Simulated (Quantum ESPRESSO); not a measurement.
**GaP (F-43m): phonons against volume**

Which modes of GaP drive its thermal expansion?

What experiment has found for this phase:
- volume expansion coefficient 15.9 1e-6/K, heat capacity C_P per formula unit 44.2 J/mol/K and bulk modulus 88.7 GPa near room temperature (given in “High-Throughput Prediction of Finite-Temperature Properties using the Quasi-Harmonic Approximation”, 2016, arXiv:1603.06924)

Program: Quantum ESPRESSO 7.5. Level of theory: DFT LDA, scalar-relativistic, plane waves, GBRV ultrasoft pseudopotentials. Results are calculated unless marked as measured.

### 1. The starting structure

The structure is cubic, space group F-43m (No. 216). The conventional cell has a = 5.451 Å, b = 5.451 Å, c = 5.451 Å, α = 90.00°, β = 90.00°, γ = 90.00°. Nearest to Ga lie 4 P at 2.36 Å. Nearest to P lie 4 Ga at 2.36 Å. Farther neighbours are not listed.

### 2. Probe on a coarse mesh

A cheap single point shows whether the cell is a metal or an insulator and how far it is from rest; that sets the k-mesh and the occupations of what follows.

Input file probe.in:

```
 &control
    calculation='scf',
    prefix='x',
    outdir='./tmp',
    pseudo_dir='./pseudo',
    tprnfor=.true.,
    tstress=.true.,
    verbosity='high',
 /
 &system
    ibrav=0,
    nat=2,
    ntyp=2,
    ecutwfc=45.0,
    ecutrho=270.0,
    occupations='smearing',
    smearing='gaussian',
    degauss=0.01,
 /
 &electrons
    conv_thr=1.0d-07,
    mixing_beta=0.7,
    electron_maxstep=100,
 /
ATOMIC_SPECIES
 Ga     69.7230  Ga.upf
 P      30.9738  P.upf
CELL_PARAMETERS angstrom
     0.000000000    2.725250000    2.725250000
     2.725250000    0.000000000    2.725250000
     2.725250000    2.725250000    0.000000000
ATOMIC_POSITIONS crystal
 Ga     0.000000000   0.000000000   0.000000000
 P      0.250000000   0.250000000   0.250000000
K_POINTS automatic
 6 6 6 0 0 0
```

Command:

```sh
> OMP_NUM_THREADS=1 mpirun -n 8 pw.x -nk 8 -in probe.in > probe.out
```

What it wrote:

```text
Program PWSCF v.7.5

     This program is part of the open-source Quantum ESPRESSO suite
     for quantum simulation of materials; please cite
         "P. Giannozzi et al., J. Phys.:Condens. Matter 21 395502 (2009);
         "P. Giannozzi et al., J. Phys.:Condens. Matter 29 465901 (2017);
         "P. Giannozzi et al., J. Chem. Phys. 152 154105 (2020);
     in publications or presentations arising from this work. More details at

     Message from routine setup:
     using ibrav=0 with symmetry is DISCOURAGED, use correct ibrav instead

     G-vector sticks info
     --------------------
     sticks:   dense  smooth     PW     G-vecs:    dense   smooth      PW
     Sum         979     661    199                20395    11113    1917

     Using Slab Decomposition

     bravais-lattice index     =            0
     lattice parameter (alat)  =       7.2832  a.u.
     unit-cell volume          =     273.1780 (a.u.)^3
     number of atoms/cell      =            2
     number of atomic types    =            2
     number of electrons       =        24.00
     number of Kohn-Sham states=           16
     kinetic-energy cutoff     =      45.0000  Ry
     charge density cutoff     =     270.0000  Ry
     scf convergence threshold =      1.0E-07
     mixing beta               =       0.7000
     number of iterations used =            8  plain     mixing
     Exchange-correlation=  SLA  PZ   NOGX NOGC
                           (   1   1   0   0   0   0   0)

     celldm(1)=   7.283166  celldm(2)=   0.000000  celldm(3)=   0.000000
     celldm(4)=   0.000000  celldm(5)=   0.000000  celldm(6)=   0.000000

     crystal axes: (cart. coord. in units of alat)
               a(1) = (   0.000000   0.707107   0.707107 )
               a(2) = (   0.707107   0.000000   0.707107 )
               a(3) = (   0.707107   0.707107   0.000000 )

     reciprocal axes: (cart. coord. in units 2 pi/alat)
               b(1) = ( -0.707107  0.707107  0.707107 )
               b(2) = (  0.707107 -0.707107  0.707107 )
               b(3) = (  0.707107  0.707107 -0.707107 )

     PseudoPot. # 1 for Ga read from file:
     ./pseudo/Ga.upf
     Pseudo is Ultrasoft + core correction, Zval = 19.0
     Using radial grid of  871 points,  6 beta functions with:
                l(1) =   0
                l(2) =   0
                l(3) =   1
                l(4) =   1
                l(5) =   2
                l(6) =   2
     Q(r) pseudized with  8 coefficients,  rinner =    1.250   1.250   1.250
                                                       1.250   1.250

     PseudoPot. # 2 for P  read from file:
     ./pseudo/P.upf
     Pseudo is Ultrasoft + core correction, Zval =  5.0
     Using radial grid of  903 points,  6 beta functions with:
                l(1) =   0
                l(2) =   0
                l(3) =   1
                l(4) =   1
                l(5) =   2
                l(6) =   2
     Q(r) pseudized with  8 coefficients,  rinner =    1.300   1.300   1.300
                                                       1.300   1.300

     atomic species   valence    mass     pseudopotential
     Ga               19.00    69.72300     Ga( 1.00)
     P                 5.00    30.97380     P ( 1.00)

     24 Sym. Ops. (no inversion) found

                                    s                        frac. trans.

      isym =  1     identity

 cryst.   s( 1) = (     1          0          0      )
                  (     0          1          0      )
                  (     0          0          1      )

 cart.    s( 1) = (  1.0000000 -0.0000000  0.0000000 )
                  ( -0.0000000  1.0000000  0.0000000 )
                  ( -0.0000000  0.0000000  1.0000000 )

      isym =  2     180 deg rotation - cart. axis [0,0,1]

 cryst.   s( 2) = (     0          1         -1      )
                  (     1          0         -1      )
                  (     0          0         -1      )

 cart.    s( 2) = ( -1.0000000  0.0000000  0.0000000 )
                  (  0.0000000 -1.0000000  0.0000000 )
                  (  0.0000000 -0.0000000  1.0000000 )

      isym =  3     180 deg rotation - cart. axis [0,1,0]

 cryst.   s( 3) = (     0         -1          1      )
                  (     0         -1          0      )
                  (     1         -1          0      )

 cart.    s( 3) = ( -1.0000000 -0.0000000 -0.0000000 )
                  (  0.0000000  1.0000000 -0.0000000 )
                  (  0.0000000  0.0000000 -1.0000000 )

      isym =  4     180 deg rotation - cart. axis [1,0,0]

 cryst.   s( 4) = (    -1          0          0      )
                  (    -1          0          1      )
                  (    -1          1          0      )

 cart.    s( 4) = (  1.0000000  0.0000000 -0.0000000 )
                  ( -0.0000000 -1.0000000 -0.0000000 )
                  ( -0.0000000 -0.0000000 -1.0000000 )

      isym =  5     120 deg rotation - cart. axis [-1,-1,-1]

 cryst.   s( 5) = (     0          0          1      )
[...]
cart.    s( 5) = (  0.0000000  1.0000000 -0.0000000 )
[...]
isym =  6     120 deg rotation - cart. axis [-1,1,1]

 cryst.   s( 6) = (     1         -1          0      )
[...]
cart.    s( 6) = ( -0.0000000 -1.0000000 -0.0000000 )
[...]
isym =  7     120 deg rotation - cart. axis [1,1,-1]

 cryst.   s( 7) = (    -1          1          0      )
[...]
cart.    s( 7) = ( -0.0000000  1.0000000  0.0000000 )
[...]
isym =  8     120 deg rotation - cart. axis [1,-1,1]

 cryst.   s( 8) = (     0          0         -1      )
[...]
cart.    s( 8) = (  0.0000000 -1.0000000  0.0000000 )
[...]
isym =  9     120 deg rotation - cart. axis [1,1,1]

 cryst.   s( 9) = (     0          1          0      )
[...]
cart.    s( 9) = ( -0.0000000  0.0000000  1.0000000 )
[...]
isym = 10     120 deg rotation - cart. axis [-1,1,-1]

 cryst.   s(10) = (    -1          0          1      )
[...]
cart.    s(10) = (  0.0000000 -0.0000000  1.0000000 )
[...]
isym = 11     120 deg rotation - cart. axis [1,-1,-1]

 cryst.   s(11) = (     1          0         -1      )
[...]
cart.    s(11) = (  0.0000000  0.0000000 -1.0000000 )
[...]
isym = 12     120 deg rotation - cart. axis [-1,-1,1]

 cryst.   s(12) = (     0         -1          0      )
[...]
-86.2171 -86.2171 -86.2170  -7.1527  -7.1227  -7.1227  -7.0301  -7.0301
    -4.6822   5.0431   7.1095   7.1095   9.7259  11.8225  11.8225  12.3632

     occupation numbers
     1.0000   1.0000   1.0000   1.0000   1.0000   1.0000   1.0000   1.0000
     1.0000   1.0000   1.0000   1.0000   0.0000   0.0000   0.0000   0.0000

          k = 0.2357 0.2357-0.2357 (  1399 PWs)   bands (ev):

   -86.2171 -86.2171 -86.2170  -7.1919  -7.1101  -7.1101  -7.0267  -7.0267
    -3.7264   2.2082   6.5688   6.5688   9.2076  12.2025  12.2025  14.8869

     occupation numbers
     1.0000   1.0000   1.0000   1.0000   1.0000   1.0000   1.0000   1.0000
     1.0000   1.0000   1.0000   1.0000   0.0000   0.0000   0.0000   0.0000

          k =-0.3536-0.3536 0.3536 (  1404 PWs)   bands (ev):

   -86.2173 -86.2170 -86.2170  -7.2099  -7.1057  -7.1057  -7.0229  -7.0229
    -2.9484   0.7662   6.3562   6.3562   8.9797  12.1081  12.1081  15.5274

     occupation numbers
     1.0000   1.0000   1.0000   1.0000   1.0000   1.0000   1.0000   1.0000
     1.0000   1.0000   1.0000   1.0000   0.0000   0.0000   0.0000   0.0000

          k = 0.2357 0.0000-0.0000 (  1383 PWs)   bands (ev):

[...]
occupation numbers
[...]
k = 0.3536 0.1179-0.1179 (  1384 PWs)   bands (ev):

[...]
occupation numbers
[...]
k =-0.2357-0.4714 0.4714 (  1398 PWs)   bands (ev):

[...]
occupation numbers
[...]
k =-0.1179-0.3536 0.3536 (  1398 PWs)   bands (ev):

[...]
occupation numbers
[...]
k = 0.0000-0.2357 0.2357 (  1380 PWs)   bands (ev):

[...]
occupation numbers
[...]
k = 0.4714 0.0000-0.0000 (  1379 PWs)   bands (ev):

[...]
occupation numbers
[...]
k =-0.1179-0.5893 0.5893 (  1386 PWs)   bands (ev):

[...]
occupation numbers
[...]
k =-0.0000-0.4714 0.4714 (  1386 PWs)   bands (ev):

[...]
occupation numbers
[...]
k =-0.7071 0.0000 0.0000 (  1362 PWs)   bands (ev):

[...]
occupation numbers
[...]
k =-0.2357-0.4714 0.7071 (  1392 PWs)   bands (ev):

[...]
occupation numbers
[...]
k =-0.1179-0.3536 0.5893 (  1400 PWs)   bands (ev):

   -86.2171 -86.2170 -86.2169  -7.2205  -7.0964  -7.0782  -7.0414  -7.0226
    -2.2704   0.9966   3.7427   4.9771  11.2785  11.9003  13.7106  15.1728

     occupation numbers
     1.0000   1.0000   1.0000   1.0000   1.0000   1.0000   1.0000   1.0000
     1.0000   1.0000   1.0000   1.0000   0.0000   0.0000   0.0000   0.0000

          k =-0.7071 0.2357 0.0000 (  1396 PWs)   bands (ev):

   -86.2171 -86.2169 -86.2169  -7.2314  -7.0850  -7.0702  -7.0513  -7.0170
    -1.9552   0.7756   4.0674   4.1740  10.8304  11.0074  14.8997  14.9256

     occupation numbers
     1.0000   1.0000   1.0000   1.0000   1.0000   1.0000   1.0000   1.0000
     1.0000   1.0000   1.0000   1.0000   0.0000   0.0000   0.0000   0.0000

     the Fermi energy is     8.2174 ev

!    total energy              =    -430.59308852 Ry
     estimated scf accuracy    <       0.00000008 Ry
     smearing contrib. (-TS)   =      -0.00000000 Ry
     internal energy E=F+TS    =    -430.59308852 Ry

     The total energy is F=E-TS. E is the sum of the following terms:
     one-electron contribution =    -396.64403575 Ry
     hartree contribution      =     206.35240791 Ry
     xc contribution           =     -53.68655706 Ry
     ewald contribution        =    -186.61490362 Ry

     convergence has been achieved in  10 iterations

     Forces acting on atoms (cartesian axes, Ry/au):

     atom    1 type  1   force =    -0.00000000    0.00000000    0.00000000
     atom    2 type  2   force =     0.00000000   -0.00000000   -0.00000000
     The non-local contrib.  to forces
     atom    1 type  1   force =     0.00000000    0.00000000    0.00000000
     atom    2 type  2   force =     0.00000000   -0.00000000    0.00000000
     The ionic contribution  to forces
     atom    1 type  1   force =     0.00000000    0.00000000    0.00000000
     atom    2 type  2   force =     0.00000000   -0.00000000    0.00000000
     The local contribution  to forces
     atom    1 type  1   force =     0.00000000    0.00000000    0.00000000
     atom    2 type  2   force =    -0.00000000   -0.00000000   -0.00000000
     The core correction contribution to forces
     atom    1 type  1   force =     0.00000000    0.00000000   -0.00000000
     atom    2 type  2   force =    -0.00000000    0.00000000   -0.00000000
     The Hubbard contrib.    to forces
     atom    1 type  1   force =     0.00000000    0.00000000    0.00000000
     atom    2 type  2   force =     0.00000000    0.00000000    0.00000000
     The SCF correction term to forces
     atom    1 type  1   force =    -0.00000000    0.00000000    0.00000000
     atom    2 type  2   force =     0.00000000   -0.00000000   -0.00000000

     Total force =     0.000000     Total SCF correction =     0.000000

     Computing stress (Cartesian axis) and pressure

          total   stress  (Ry/bohr**3)                   (kbar)     P=      -37.33
  -0.00025374   0.00000000  -0.00000000          -37.33        0.00       -0.00
   0.00000000  -0.00025374  -0.00000000            0.00      -37.33       -0.00
  -0.00000000   0.00000000  -0.00025374           -0.00        0.00      -37.33

     kinetic stress (kbar)  10010.93     -0.00     -0.00
                               -0.00  10010.93     -0.00
                               -0.00     -0.00  10010.93

     local   stress (kbar) -12224.22      0.00      0.00
                                0.00 -12224.22      0.00
                                0.00      0.00 -12224.22

     nonloc. stress (kbar)   6496.78      0.00      0.00
                               -0.00   6496.78     -0.00
                                0.00     -0.00   6496.78

     hartree stress (kbar)  37039.94     -0.00      0.00
                               -0.00  37039.94     -0.00
                                0.00     -0.00  37039.94

     exc-cor stress (kbar)  -2281.22      0.00      0.00
                                0.00  -2281.22      0.00
                                0.00      0.00  -2281.22

     corecor stress (kbar)  -5582.45     -0.00      0.00
                               -0.00  -5582.45     -0.00
                                0.00     -0.00  -5582.45

     ewald   stress (kbar) -33497.09      0.00     -0.00
                                0.00 -33497.09      0.00
                               -0.00      0.00 -33497.09

     hubbard stress (kbar)      0.00      0.00      0.00
                                0.00      0.00      0.00
                                0.00      0.00      0.00

     DFT-D   stress (kbar)      0.00      0.00      0.00
[...]
XDM     stress (kbar)      0.00      0.00      0.00
[...]
dft-nl  stress (kbar)      0.00      0.00      0.00
                                0.00      0.00      0.00
                                0.00      0.00      0.00

     TS-vdW  stress (kbar)      0.00      0.00      0.00
                                0.00      0.00      0.00
                                0.00      0.00      0.00

     MDB     stress (kbar)      0.00      0.00      0.00
                                0.00      0.00      0.00
                                0.00      0.00      0.00

     3D-RISM stress (kbar)      0.00      0.00      0.00
                                0.00      0.00      0.00
                                0.00      0.00      0.00

     Writing all to output data dir ./tmp/x.save/ :
     XML data file, charge density, pseudopotentials, collected wavefunctions

   JOB DONE.
```

Elapsed: 1.8 s, on 8 MPI ranks of Arm Neoverse V2, shared host.

Numbers from this step:

* volume per atom: 20.24 Å³
* pressure: -3.733 GPa
* gap on the k-mesh: 1.492 eV

The start is under -3.7 GPa at this level and looks like an insulator or semiconductor on this mesh.

(Part 1 of 8 ends here.)

[Logs are printed without paths, hosts, clocks, repeated set-up lines and the standing remarks that a program may print on its own settings, such as how far it seeks lower states.]

[Hosts, paths, dates, database ids (printed as entryN), source tags and the programs' standing remarks are cut or masked in the printed files.]

[A step with changed settings may run another functional than the one named; its input shows which.]

[Of the runs on displaced cells, only some may be shown.]
